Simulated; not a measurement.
## V_B (−2) in a 80-atom cell of MgB2C2 (Pnnm)

Wanted: the geometry of V_B at charge −2 in MgB2C2 (Pnnm), and the states that it brings. We take a cell of 80 host atoms with 1 B taken out.

Main program and level: unnamed code; plane-wave PAW DFT, PBEsol; relaxation and single points of a defect supercell at fixed charge in a uniform background.

## 1. The structure

The cell holds 79 atoms: 16 Mg, 31 B and 32 C. Cell: a = 8.529 Å, b = 8.529 Å, c = 11.064 Å, α = 90.0°, β = 90.0°, γ = 65.6°. It derives from MgB2C2 (space group Pnnm). Nearest the centre at fractional (0.423, 0.807, 0.500): C58 at 1.57 Å, C34 at 1.59 Å, C53 at 1.59 Å, Mg44 at 2.42 Å, Mg22 at 2.44 Å, Mg42 at 2.44 Å, B48 at 2.71 Å, B28 at 2.71 Å. The cell carries charge −2.

Coordinates:

```xyz
79
Lattice="4.6170 7.1710 0.0000 -4.6170 7.1710 0.0000 0.0000 0.0000 11.0636" Properties=species:S:1:pos:R:3 pbc="T T T"
Mg   -2.3085    3.5855    1.3829
Mg    2.3085    3.5855    1.3829
Mg    0.0000    0.0000    0.0000
Mg    0.0000    7.1710    0.0000
B    -0.5350    5.2320    1.3829
B    -0.5350   12.4030    1.3829
B     0.5350    1.9390    1.3829
B     0.5350    9.1100    1.3829
B    -1.7735    8.8175    0.0000
B     2.8435    8.8175    0.0000
B    -2.8435    5.5245    0.0000
B     1.7735    5.5245    0.0000
C    -0.9958    1.5835    1.3829
C    -0.9958    8.7545    1.3829
C     0.9958    5.5875    1.3829
C     0.9958   12.7585    1.3829
C    -1.3128    5.1690    0.0000
C     3.3043    5.1690    0.0000
C    -3.3043    9.1730    0.0000
C     1.3128    9.1730    0.0000
Mg   -2.3085    3.5855    4.1488
Mg    2.3085    3.5855    4.1488
Mg    0.0000    0.0000    2.7659
Mg    0.0000    7.1710    2.7659
B    -0.5350    5.2320    4.1488
B    -0.5350   12.4030    4.1488
B     0.5350    1.9390    4.1488
B     0.5350    9.1100    4.1488
B    -1.7735    8.8175    2.7659
B     2.8435    8.8175    2.7659
B    -2.8435    5.5245    2.7659
B     1.7735    5.5245    2.7659
C    -0.9958    1.5835    4.1488
C    -0.9958    8.7545    4.1488
C     0.9958    5.5875    4.1488
C     0.9958   12.7585    4.1488
C    -1.3128    5.1690    2.7659
C     3.3043    5.1690    2.7659
C    -3.3043    9.1730    2.7659
C     1.3128    9.1730    2.7659
Mg   -2.3085    3.5855    6.9147
Mg    2.3085    3.5855    6.9147
Mg    0.0000    0.0000    5.5318
Mg    0.0000    7.1710    5.5318
B    -0.5350    5.2320    6.9147
B    -0.5350   12.4030    6.9147
B     0.5350    1.9390    6.9147
B     0.5350    9.1100    6.9147
B     2.8435    8.8175    5.5318
B    -2.8435    5.5245    5.5318
B     1.7735    5.5245    5.5318
C    -0.9958    1.5835    6.9147
C    -0.9958    8.7545    6.9147
C     0.9958    5.5875    6.9147
C     0.9958   12.7585    6.9147
C    -1.3128    5.1690    5.5318
C     3.3043    5.1690    5.5318
C    -3.3043    9.1730    5.5318
C     1.3128    9.1730    5.5318
Mg   -2.3085    3.5855    9.6806
Mg    2.3085    3.5855    9.6806
Mg    0.0000    0.0000    8.2977
Mg    0.0000    7.1710    8.2977
B    -0.5350    5.2320    9.6806
B    -0.5350   12.4030    9.6806
B     0.5350    1.9390    9.6806
B     0.5350    9.1100    9.6806
B    -1.7735    8.8175    8.2977
B     2.8435    8.8175    8.2977
B    -2.8435    5.5245    8.2977
B     1.7735    5.5245    8.2977
C    -0.9958    1.5835    9.6806
C    -0.9958    8.7545    9.6806
C     0.9958    5.5875    9.6806
C     0.9958   12.7585    9.6806
C    -1.3128    5.1690    8.2977
C     3.3043    5.1690    8.2977
C    -3.3043    9.1730    8.2977
C     1.3128    9.1730    8.2977
```

Screening for the image-charge correction: ε∞ = (10.49, 6.47, 9.37), ε0 = (15.98, 10.31, 13.23), computed on the host (DFPT, PBEsol).

The cell's shortest repeat is 8.5 Å.

The run is spin-polarised, with the moment locked to 1 μB.

## 2. Relaxation, PBEsol

Random displacements of about 0.08 Å break the site symmetry at the start, so that the relaxation can reach a distorted minimum if there is one. Forces are taken at the zone centre alone. The cell holds 2 electrons more than the neutral one, with a uniform background that keeps it neutral on the whole. The electron count is odd, so at least one spin is unpaired; this run locks the moment at 1 μB.

Input file qm2_M1.relax/input.yaml:

```yaml
crystal:
  lattice:
    - [4.61704896, 7.1710112, 0.0]
    - [-4.61704896, 7.1710112, 0.0]
    - [0.0, 0.0, 2.76589616]
  atoms:
    - { symbol: Mg, position: [0.0, 0.5, 0.5] }
    - { symbol: Mg, position: [0.5, 0.0, 0.5] }
    - { symbol: Mg, position: [0.0, 0.0, 0.0] }
    - { symbol: Mg, position: [0.5, 0.5, 0.0] }
    - { symbol: B, position: [0.30686491, 0.42274145, 0.5] }
    - { symbol: B, position: [0.80686491, 0.92274145, 0.5] }
    - { symbol: B, position: [0.19313509, 0.07725855, 0.5] }
    - { symbol: B, position: [0.69313509, 0.57725855, 0.5] }
    - { symbol: B, position: [0.42274145, 0.80686491, 0.0] }
    - { symbol: B, position: [0.92274145, 0.30686491, 0.0] }
    - { symbol: B, position: [0.07725855, 0.69313509, 0.0] }
    - { symbol: B, position: [0.57725855, 0.19313509, 0.0] }
    - { symbol: C, position: [0.00257364, 0.21824658, 0.5] }
    - { symbol: C, position: [0.50257364, 0.71824658, 0.5] }
    - { symbol: C, position: [0.49742636, 0.28175342, 0.5] }
    - { symbol: C, position: [0.99742636, 0.78175342, 0.5] }
    - { symbol: C, position: [0.21824658, 0.50257364, 0.0] }
    - { symbol: C, position: [0.71824658, 0.00257364, 0.0] }
    - { symbol: C, position: [0.28175342, 0.99742636, 0.0] }
    - { symbol: C, position: [0.78175342, 0.49742636, 0.0] }
  supercell: [1, 1, 4]
  defects: [{ vacancy: 48 }]
total_charge: -2
basis:
  ecutwfc: 420
  xc_grid: 2
hamiltonian:
  xc: pbesol
kpoints:
  mp_grid: { grid: [1, 1, 1] }
magnetization:
  spin_polarized: true
  initial_magnetization: 1
  spin_locking: { lock_magnetization: hard }
scf:
  occupations: { method: fixed }
  max_iter: 60
output:
  forces: true
  charged_corrections:
    epsilon: [10.49, 6.47, 9.37]
    static_epsilon: [15.98, 10.31, 13.23]
relax:
  f_tol: 0.02
  max_steps: 80
  random_displacement: { amplitude: 0.08, seed: 3608 }
checkpoint:
  write: "../qm2_M1.relax.run"
  compress: false
  write_wavefunctions: true
  write_every: 100000
```

On the command line:

```bash
> dft run input.yaml --threads 4 --pin off --max-ram 6594MiB --backend cpu --events-out ev --progress --plain --runs-dir out
```

Numbers of over 12 decimals in the logs are rounded to 6 here.

The log of the run:

```text
[... repeated set-up lines and file paths are left out, and long positions are rounded to six places ...]
Engine: dft, aarch64-unknown-linux-gnu
Pseudopotentials: kind: paw
Pseudopotential: Mg, paw, valence charge 10, recommended cutoff 420 eV (normal), Mg.paw
Pseudopotential: B, paw, valence charge 3, recommended cutoff 420 eV (normal), B.paw
Pseudopotential: C, paw, valence charge 4, recommended cutoff 420 eV (normal), C.paw
Functional definition: PBEsol
  exchange = pbesol_x
  correlation = pbesol_c
Crystal: 79 atoms, lattice volume = 732.606 Å³
Basis set: ecut = 420 eV, 14317 PW (Γ), exchange–correlation on 120×120×150 points (8 copies of the dense FFT grid, shifted against one another)
Bands: 271, of which v1, the nominal top of the filled ones, is band 192 counted from 1 (191 counted from 0)
Symmetry: 1 space group operations
k-points: 1
Non-local potential: Mg, projectors of the file, l = 0: 3, l = 1: 2, l = 2: 1
Non-local potential: B, projectors of the file, l = 0: 2, l = 1: 2, l = 2: 1
Non-local potential: C, projectors of the file, l = 0: 2, l = 1: 2, l = 2: 1
PAW form: soft (Blöchl's): semilocal exchange-correlation on the pseudo side does not see the compensation charge
PAW frozen core: Mg, regenerated for the run's functional, and the local potential with it (the file was generated under x = pbe(κ = 0.804, μ = 0.219515), c = pbe(β = 0.066725))
PAW frozen core: B, regenerated for the run's functional, and the local potential with it (the file was generated under x = pbe(κ = 0.804, μ = 0.219515), c = pbe(β = 0.066725))
PAW frozen core: C, regenerated for the run's functional, and the local potential with it (the file was generated under x = pbe(κ = 0.804, μ = 0.219515), c = pbe(β = 0.066725))
PAW one-centre angular grid: Mg, 110 points (default); XC on 64 Gauss nodes
PAW one-centre angular grid: B, 110 points (default); XC on 64 Gauss nodes
PAW one-centre angular grid: C, 110 points (default); XC on 64 Gauss nodes
Initial density: superposition of atomic densities (chi_scale 0.1, normalization cell, long waves kept (reshape's long-wave potential 0.04 eV rms))
Starting moments: Σ|m| = 1 μB on 79 of 79 sites
Initial wavefunctions: pseudopotential atomic-orbital guess
Functional: x = pbesol(κ = 0.804, μ = 0.123457), c = pbesol(β = 0.046)
SCF iter   1: F=—  HF=-43238.353413 eV  |F-HF|=—  |Δ(HF+E_count)|=         —  Δρ=5.36e-2 (↑5.36e-2 ↓5.36e-2)  dr2=1.07e2  dr2_m=1.80e-1  M=1.000 μB ∫|m|=1.009 μB  β_m=0.30  ethr=3.10e-3  ⟨swp⟩=5.0  Hψ=1638  notcnv=0  defer=150
preconditioner: auto → Resta (q_TF=auto, 2.449 Å⁻¹)  ε∞=3.8  [insulator: Δε(μ)=0.519 eV  Ē_g=13.124 eV  n_scr=194 (ndim 8)  ℏωp=21.9 eV  f_vac=0.000  ε∞_Penn≈3.8]
spin=Collinear: Resta preconditioning applied to the charge; magnetization (m = ρ↑ − ρ↓) channel mixes plain (no charge-response kernel on spin).
SCF iter   2: F=—  HF=-43218.066698 eV  |F-HF|=—  |Δ(HF+E_count)|=    2.03e1  Δρ=3.44e-2 (↑3.37e-2 ↓3.44e-2)  dr2=4.20e1  dr2_m=2.15e-2  M=1.000 μB ∫|m|=1.019 μB  β_m=0.53  ethr=3.10e-3  ⟨swp⟩=2.0  Hψ=819  notcnv=0  defer=149
SCF iter   3: F=—  HF=-43204.566862 eV  |F-HF|=—  |Δ(HF+E_count)|=    1.35e1  Δρ=1.35e-2 (↑1.35e-2 ↓1.09e-2)  dr2=9.50e0  dr2_m=5.22e-2  M=1.000 μB ∫|m|=1.122 μB  β_m=0.50  ethr=3.10e-3  ⟨swp⟩=3.0  Hψ=673  notcnv=0  defer=154
SCF iter   4: F=—  HF=-43203.264851 eV  |F-HF|=—  |Δ(HF+E_count)|=    1.30e0  Δρ=6.32e-3 (↑6.32e-3 ↓4.89e-3)  dr2=1.81e0  dr2_m=1.33e-2  M=1.000 μB ∫|m|=1.175 μB  β_m=0.52  ethr=2.48e-3  ⟨swp⟩=2.0  Hψ=609  notcnv=0  defer=149
SCF iter   5: F=—  HF=-43203.112783 eV  |F-HF|=—  |Δ(HF+E_count)|=   1.52e-1  Δρ=2.19e-3 (↑2.19e-3 ↓2.14e-3)  dr2=3.12e-1  dr2_m=2.23e-3  M=1.000 μB ∫|m|=1.160 μB  β_m=0.56  ethr=4.73e-4  ⟨swp⟩=2.5  Hψ=523  notcnv=0  defer=155
SCF iter   6: F=—  HF=-43203.090808 eV  |F-HF|=—  |Δ(HF+E_count)|=   2.20e-2  Δρ=1.29e-3 (↑1.29e-3 ↓1.10e-3)  dr2=7.43e-2  dr2_m=6.99e-4  M=1.000 μB ∫|m|=1.209 μB  β_m=0.60  ethr=8.13e-5  ⟨swp⟩=2.0  Hψ=554  notcnv=0  defer=155
SCF iter   7: F=—  HF=-43203.088486 eV  |F-HF|=—  |Δ(HF+E_count)|=   2.32e-3  Δρ=5.96e-4 (↑5.37e-4 ↓5.96e-4)  dr2=1.57e-2  dr2_m=2.70e-4  M=1.000 μB ∫|m|=1.224 μB  β_m=0.60  ethr=1.94e-5  ⟨swp⟩=2.5  Hψ=598  notcnv=0  defer=155
SCF iter   8: F=—  HF=-43203.089727 eV  |F-HF|=—  |Δ(HF+E_count)|=   1.24e-3  Δρ=3.80e-4 (↑3.80e-4 ↓3.24e-4)  dr2=9.16e-3  dr2_m=1.12e-4  M=1.000 μB ∫|m|=1.255 μB  β_m=0.56  ethr=4.10e-6  ⟨swp⟩=2.5  Hψ=604  notcnv=0  defer=155
SCF iter   9: F=—  HF=-43203.089679 eV  |F-HF|=—  |Δ(HF+E_count)|=   4.82e-5  Δρ=1.61e-4 (↑1.28e-4 ↓1.61e-4)  dr2=6.49e-4  dr2_m=3.80e-5  M=1.000 μB ∫|m|=1.252 μB  β_m=0.62  ethr=2.39e-6  ⟨swp⟩=2.0  Hψ=544  notcnv=0  defer=150
SCF iter  10: F=—  HF=-43203.089864 eV  |F-HF|=—  |Δ(HF+E_count)|=   1.85e-4  Δρ=9.61e-5 (↑9.61e-5 ↓7.21e-5)  dr2=2.20e-4  dr2_m=1.90e-5  M=1.000 μB ∫|m|=1.256 μB  β_m=0.61  ethr=1.69e-7  ⟨swp⟩=2.5  Hψ=609  notcnv=0  defer=150
SCF iter  11: F=—  HF=-43203.089902 eV  |F-HF|=—  |Δ(HF+E_count)|=   3.86e-5  Δρ=4.79e-5 (↑4.39e-5 ↓4.79e-5)  dr2=3.61e-5  dr2_m=1.19e-5  M=1.000 μB ∫|m|=1.259 μB  β_m=0.68  ethr=5.75e-8  ⟨swp⟩=2.0  Hψ=608  notcnv=0  defer=150
SCF iter  12: F=—  HF=-43203.089920 eV  |F-HF|=—  |Δ(HF+E_count)|=   1.74e-5  Δρ=3.34e-5 (↑3.34e-5 ↓2.83e-5)  dr2=9.06e-6  dr2_m=5.60e-6  M=1.000 μB ∫|m|=1.262 μB  β_m=0.81  ethr=2.61e-9  ⟨swp⟩=4.0  Hψ=1215  notcnv=0
SCF iter  13: F=—  HF=-43203.089930 eV  |F-HF|=—  |Δ(HF+E_count)|=   1.04e-5  Δρ=2.53e-5 (↑2.53e-5 ↓2.30e-5)  dr2=6.70e-6  dr2_m=3.53e-6  M=1.000 μB ∫|m|=1.264 μB  β_m=0.90  ethr=2.37e-9  ⟨swp⟩=4.0  Hψ=1189  notcnv=0
SCF iter  14: F=—  HF=-43203.089940 eV  |F-HF|=—  |Δ(HF+E_count)|=   9.67e-6  Δρ=1.78e-5 (↑1.78e-5 ↓1.18e-5)  dr2=3.43e-6  dr2_m=1.16e-6  M=1.000 μB ∫|m|=1.268 μB  β_m=0.95  ethr=1.75e-9  ⟨swp⟩=4.0  Hψ=1211  notcnv=0
SCF iter  15: F=—  HF=-43203.089943 eV  |F-HF|=—  |Δ(HF+E_count)|=   3.12e-6  Δρ=1.67e-5 (↑8.03e-6 ↓1.67e-5)  dr2=8.92e-6  dr2_m=4.81e-7  M=1.000 μB ∫|m|=1.270 μB  β_m=0.80  ethr=8.95e-10  ⟨swp⟩=3.5  Hψ=1159  notcnv=0
SCF iter  16: F=—  HF=-43203.089944 eV  |F-HF|=—  |Δ(HF+E_count)|=   1.01e-6  Δρ=1.35e-5 (↑1.35e-5 ↓5.85e-6)  dr2=2.61e-6  dr2_m=4.75e-7  M=1.000 μB ∫|m|=1.272 μB  β_m=0.82  ethr=8.95e-10  ⟨swp⟩=3.5  Hψ=1156  notcnv=0
SCF iter  17: F=—  HF=-43203.089945 eV  |F-HF|=—  |Δ(HF+E_count)|=   8.70e-7  Δρ=9.87e-6 (↑9.87e-6 ↓4.49e-6)  dr2=1.92e-6  dr2_m=2.25e-7  M=1.000 μB ∫|m|=1.274 μB  β_m=0.77  ethr=6.82e-10  ⟨swp⟩=3.0  Hψ=1095  notcnv=0
[...]
relax step   4: F+E_penalty+E_count = -43210.08650342 eV  Δ(F+E_penalty+E_count) = -1.413e-1 eV  max|allowed force component| = 2.764e-1 eV/Å  Δτ_max = 0.2000 Å  (7 SCF iters, dr2 threshold 2.22e-5 eV, accepted)
relax step   5: F+E_penalty+E_count = -43210.17630613 eV  Δ(F+E_penalty+E_count) = -8.980e-2 eV  max|allowed force component| = 1.093e-1 eV/Å  Δτ_max = 0.0878 Å  (7 SCF iters, dr2 threshold 4.77e-6 eV, accepted)
relax step   6: F+E_penalty+E_count = -43210.19053361 eV  Δ(F+E_penalty+E_count) = -1.423e-2 eV  max|allowed force component| = 1.243e-1 eV/Å  Δτ_max = 0.1485 Å  (8 SCF iters, dr2 threshold 1.87e-6 eV, accepted)
relax step   7: F+E_penalty+E_count = -43210.19557879 eV  Δ(F+E_penalty+E_count) = -5.045e-3 eV  max|allowed force component| = 6.050e-2 eV/Å  Δτ_max = 0.0215 Å  (6 SCF iters, dr2 threshold 2.42e-6 eV, accepted)
relax step   8: F+E_penalty+E_count = -43210.19652625 eV  Δ(F+E_penalty+E_count) = -9.475e-4 eV  max|allowed force component| = 2.904e-2 eV/Å  Δτ_max = 0.0176 Å  (7 SCF iters, dr2 threshold 8.68e-7 eV, accepted)
SCF iter   1: F=—  HF=-43210.196592 eV  |F-HF|=—  |Δ(HF+E_count)|=         —  Δρ=9.71e-5 (↑9.71e-5 ↓9.56e-5)  dr2=2.18e-4  dr2_m=8.32e-7  M=1.000 μB ∫|m|=1.148 μB  β_m=0.30  ethr=5.03e-7  ⟨swp⟩=5.0  Hψ=935  notcnv=0  defer=155
SCF iter   2: F=—  HF=-43210.196570 eV  |F-HF|=—  |Δ(HF+E_count)|=   2.24e-5  Δρ=6.64e-5 (↑6.64e-5 ↓6.61e-5)  dr2=9.00e-5  dr2_m=3.55e-7  M=1.000 μB ∫|m|=1.148 μB  β_m=0.57  ethr=5.70e-8  ⟨swp⟩=1.0  Hψ=558  notcnv=0  defer=150
SCF iter   3: F=—  HF=-43210.196749 eV  |F-HF|=—  |Δ(HF+E_count)|=   1.79e-4  Δρ=1.29e-5 (↑1.29e-5 ↓1.19e-5)  dr2=3.45e-6  dr2_m=4.29e-8  M=1.000 μB ∫|m|=1.148 μB  β_m=0.59  ethr=2.35e-8  ⟨swp⟩=2.0  Hψ=642  notcnv=0  defer=150
SCF iter   4: F=—  HF=-43210.196749 eV  |F-HF|=—  |Δ(HF+E_count)|=   2.66e-7  Δρ=3.89e-6 (↑3.68e-6 ↓3.89e-6)  dr2=3.67e-7  dr2_m=2.26e-9  M=1.000 μB ∫|m|=1.148 μB  β_m=0.68  ethr=9.01e-10  ⟨swp⟩=2.0  Hψ=683  notcnv=0  defer=150
iter 5 did not close the SCF: its close was put off for a magnetic moment that had not settled (scf_convergence_deferred on its scf_iter line)
SCF iter   5: F=-43210.196749 eV  HF=-43210.196749 eV  |F-HF|=4.72e-8  |Δ(HF+E_count)|=   2.91e-8  Δρ=1.51e-6 (↑1.35e-6 ↓1.51e-6)  dr2=8.85e-8  dr2_m=1.33e-9  M=1.000 μB ∫|m|=1.148 μB  β_m=0.68  ethr=2.61e-11  ⟨swp⟩=3.5  Hψ=1307  notcnv=0
SCF iter   6: F=-43210.196749 eV  HF=-43210.196749 eV  |F-HF|=5.14e-9  |Δ(HF+E_count)|=  9.46e-11  Δρ=5.59e-7 (↑5.15e-7 ↓5.59e-7)  dr2=1.26e-8  dr2_m=1.78e-10  M=1.000 μB ∫|m|=1.148 μB  ethr=2.31e-11  ⟨swp⟩=2.0  Hψ=1454  notcnv=0
SCF 9 converged in 6 iterations: F = -43210.196749 eV  dr2 = 1.26e-8
relax step   9: F+E_penalty+E_count = -43210.19674868 eV  Δ(F+E_penalty+E_count) = -2.224e-4 eV  max|allowed force component| = 8.155e-3 eV/Å  Δτ_max = 0.0038 Å  (6 SCF iters, accepted)
NSCF: frozen V_eff on 1 k-points
the band table was solved once a step of the walk had ended and its energy, with any forces and stress, was formed, with the checks that follow a solve (2578 applications of the Hamiltonian). They found nothing against the state; [...]
SCF converged after 6 iterations
Stability checked in part: among states of this total moment the steps that led to this state did not find it unstable. No probe was made; neither looks for a lower state of another moment (fixed_total_moment; see scf.lower_state_search)
Magnetization: 1.0000 μB (192.0000 up, 191.0000 down)
Absolute magnetization: 1.1505 μB (∫|ρ↑−ρ↓|, with the PAW one-centre terms)
Spin contamination: 0.0047 ħ² per cell (⟨S²⟩ above its minimum at these occupations)
Per-site moments (μB) at R_I (Å): [(0.00160376, 0.941106), (0.000339533, 0.944930), (0.000420742, 0.950998), [... 76 left out ...]
Free energy (F): -43210.196749 eV
Harris-Foulkes:  -43210.196749 eV  (|F-HF|=5.14e-9)
Internal energy: -43210.196749 eV  (E = F + TS)
E sigma→0 (E₀):  -43210.196749 eV
Fermi energy:    8.648418 (↑ 8.648418, ↓ 8.418718) eV
--- Per-component energies (eV) ---
  E_band       = -4900.378414
  E_kinetic    = 5674.062819
  E_local      = -30198.162013  (includes V_loc(G=0)·N_el)
  E_nonlocal   = 2763.908881
  E_hartree    = 10648.721525
  E_xc         = -3022.251424
  E_vxc        = -3734.437452  (∫ρ·V_xc dr)
  E_paw        = -9877.772348  (= ΣΔE_a)
  E_vpaw       = -703.193989  (= ΣTr[D̂ρ^β])
  E_aug_tail   = 0.000126  (compensation charges beyond the density's cutoff)
  E_ewald      = -19200.777366
  E_core_change = 2.073051  (= ΣΔE_core)
  E_smearing   = -0.000000  (= −TS)
  E_closure    = -0.000000  (closes the sum)
  E_deformation_potential = -32.831909  (in the stress; not in F)
  Σ components = -43210.196749   (vs F -43210.196749, Δ=0.00e0)
--- Forces (eV/Å), atoms counted from 1 ---
  atom   1  Mg    -0.00070958    -0.00017121    -0.00006605
  atom   2  Mg     0.00054865    -0.00030682     0.00080924
  [... 19 atoms left out ...]
  atom  22  Mg     0.00158964    -0.00020680     0.00029590
  [... 4 atoms left out ...]
  atom  27  B     -0.00166211    -0.00110047     0.00177703
  atom  28  B     -0.00032674    -0.00076429    -0.00197325
  [... 5 atoms left out ...]
  atom  34  C     -0.00096976     0.00128737    -0.00118324
  [... 7 atoms left out ...]
  atom  42  Mg    -0.00148907     0.00259380     0.00047639
  [... 1 atom left out ...]
  atom  44  Mg     0.00028015    -0.00149782     0.00060712
  [... 2 atoms left out ...]
  atom  47  B     -0.00172145    -0.00142808    -0.00356935
  atom  48  B     -0.00083670     0.00020544    -0.00062084
  [... 4 atoms left out ...]
  atom  53  C      0.00014255     0.00204599     0.00336365
  [... 4 atoms left out ...]
  atom  58  C     -0.00007440     0.00214657     0.00030312
  [... 21 atoms left out ...]
  max |Σ_I F_I| component: 3.86e-5 eV/Å
--- Charged-cell corrections in eV (Makov–Payne, q = -2.000 e, ε = [15.980, 10.310, 13.230]) ---
  F (periodic)     = -43210.196749  (uncorrected; the corrections below are reported, never added to it)
  E_corr1          = +0.682712  (monopole, q²α_M/2ε̄L, of the cell on which ε is isotropic)
  F Makov-Payne    = -43209.514036  (F + E_corr1; no measured alignment; for a localised charge, not one spread in a band: unchecked)
  no potential alignment in this run, which stands beside a crystal: run the host's input off dft write-host-input, and read the two finished runs by dft place-levels (neither reads a slab, a wire or a sheet, whose cell leaves a vacuum)
--- Band table (eV) ---
  k-point 0 ↑: bands = ["-67.0961", "-67.0767", "-67.0487", "-67.0450", [... 263 left out ...] "17.2103", "17.3123", "17.4296", "17.5001"]
  k-point 0 ↓: bands = ["-67.0961", "-67.0765", "-67.0478", "-67.0441", [... 263 left out ...] "17.2314", "17.3355", "17.4394", "17.5174"]
--- Relaxed structure (9 steps of the walk, 9 accepted, 0 SCFs on fresh bases) ---
  F+E_penalty+E_count = -43210.19674868 eV   max|allowed force component| = 8.155e-3 eV/Å
  atoms:
    - { symbol: Mg, position: [0.001648, 0.496642, 0.126322] }
    - { symbol: Mg, position: [0.498958, -0.001115, 0.128018] }
    [... 19 atoms left out ...]
    - { symbol: Mg, position: [0.504363, -0.025278, 0.382973] }
    [... 4 atoms left out ...]
    - { symbol: B, position: [0.194457, 0.092312, 0.378050] }
    - { symbol: B, position: [0.691769, 0.580625, 0.375671] }
    [... 5 atoms left out ...]
    - { symbol: C, position: [0.505657, 0.707375, 0.362599] }
    [... 7 atoms left out ...]
    - { symbol: Mg, position: [0.504517, -0.025752, 0.618918] }
    [... 1 atom left out ...]
    - { symbol: Mg, position: [0.456097, 0.558201, 0.500993] }
    [... 2 atoms left out ...]
    - { symbol: B, position: [0.194490, 0.092297, 0.623965] }
    - { symbol: B, position: [0.691760, 0.580586, 0.626375] }
    [... 4 atoms left out ...]
    - { symbol: C, position: [0.505606, 0.707266, 0.639427] }
    [... 4 atoms left out ...]
    - { symbol: C, position: [0.284952, 1.050575, 0.500997] }
    [... 21 atoms left out ...]
```

Elapsed: 75 s, on 4 threads of Arm Neoverse V2, shared host; peak memory 1.4 GiB.

The steps of the relaxation:

| step | energy less that of the first step (eV) | largest force component (eV/Å) |
| --- | --- | --- |
| 1 | 0.0000 | 4.9472 |
| 2 | -5.0272 | 2.5333 |
| 3 | -6.8553 | 0.5954 |
| 4 | -6.9966 | 0.2763 |
| 5 | -7.0864 | 0.1093 |
| 6 | -7.1006 | 0.1243 |
| 7 | -7.1056 | 0.0605 |
| 8 | -7.1066 | 0.0290 |
| 9 | -7.1068 | 0.0082 |

The atoms that moved most (Å, from the sites as typed, ahead of the random displacement, the mean shift of all atoms taken out):

| atom | dx | dy | dz | length |
| --- | --- | --- | --- | --- |
| Mg44 | -0.473 | 0.109 | 0.000 | 0.485 |
| C58 | -0.232 | 0.410 | 0.000 | 0.472 |
| Mg42 | 0.138 | -0.146 | -0.078 | 0.216 |
| Mg22 | 0.135 | -0.144 | 0.077 | 0.212 |
| C53 | 0.063 | -0.051 | 0.149 | 0.169 |
| C34 | 0.063 | -0.049 | -0.148 | 0.168 |
| B27 | -0.065 | 0.124 | 0.023 | 0.142 |
| B47 | -0.065 | 0.124 | -0.022 | 0.142 |

The largest force component ends at 0.0082 eV/Å, within the tolerance of 0.02 eV/Å. The energy fell by 7.11 eV, counted from the randomly displaced start.

Neighbours of the ideal centre at the end:

| atom | distance (Å) |
| --- | --- |
| C34 | 1.742 |
| C53 | 1.762 |
| C58 | 1.918 |
| Mg44 | 2.020 |
| Mg22 | 2.244 |
| Mg42 | 2.254 |
| B28 | 2.686 |
| B48 | 2.698 |

(Continued in part 2 of 2.)

[Logs are printed without paths, hosts, clocks, repeated set-up lines and the standing remarks that a program may print on its own settings, such as how far it seeks lower states.]

[Hosts, paths, dates, database ids (printed as entryN), source tags and the programs' standing remarks are cut or masked in the printed files.]

[A defect's name tells the site on which it was built; relaxed atoms can leave that site.]

[For some hosts the program warned that the k-mesh of the response run may be too coarse for force constants and the static dielectric constant; such warnings are not shown here.]
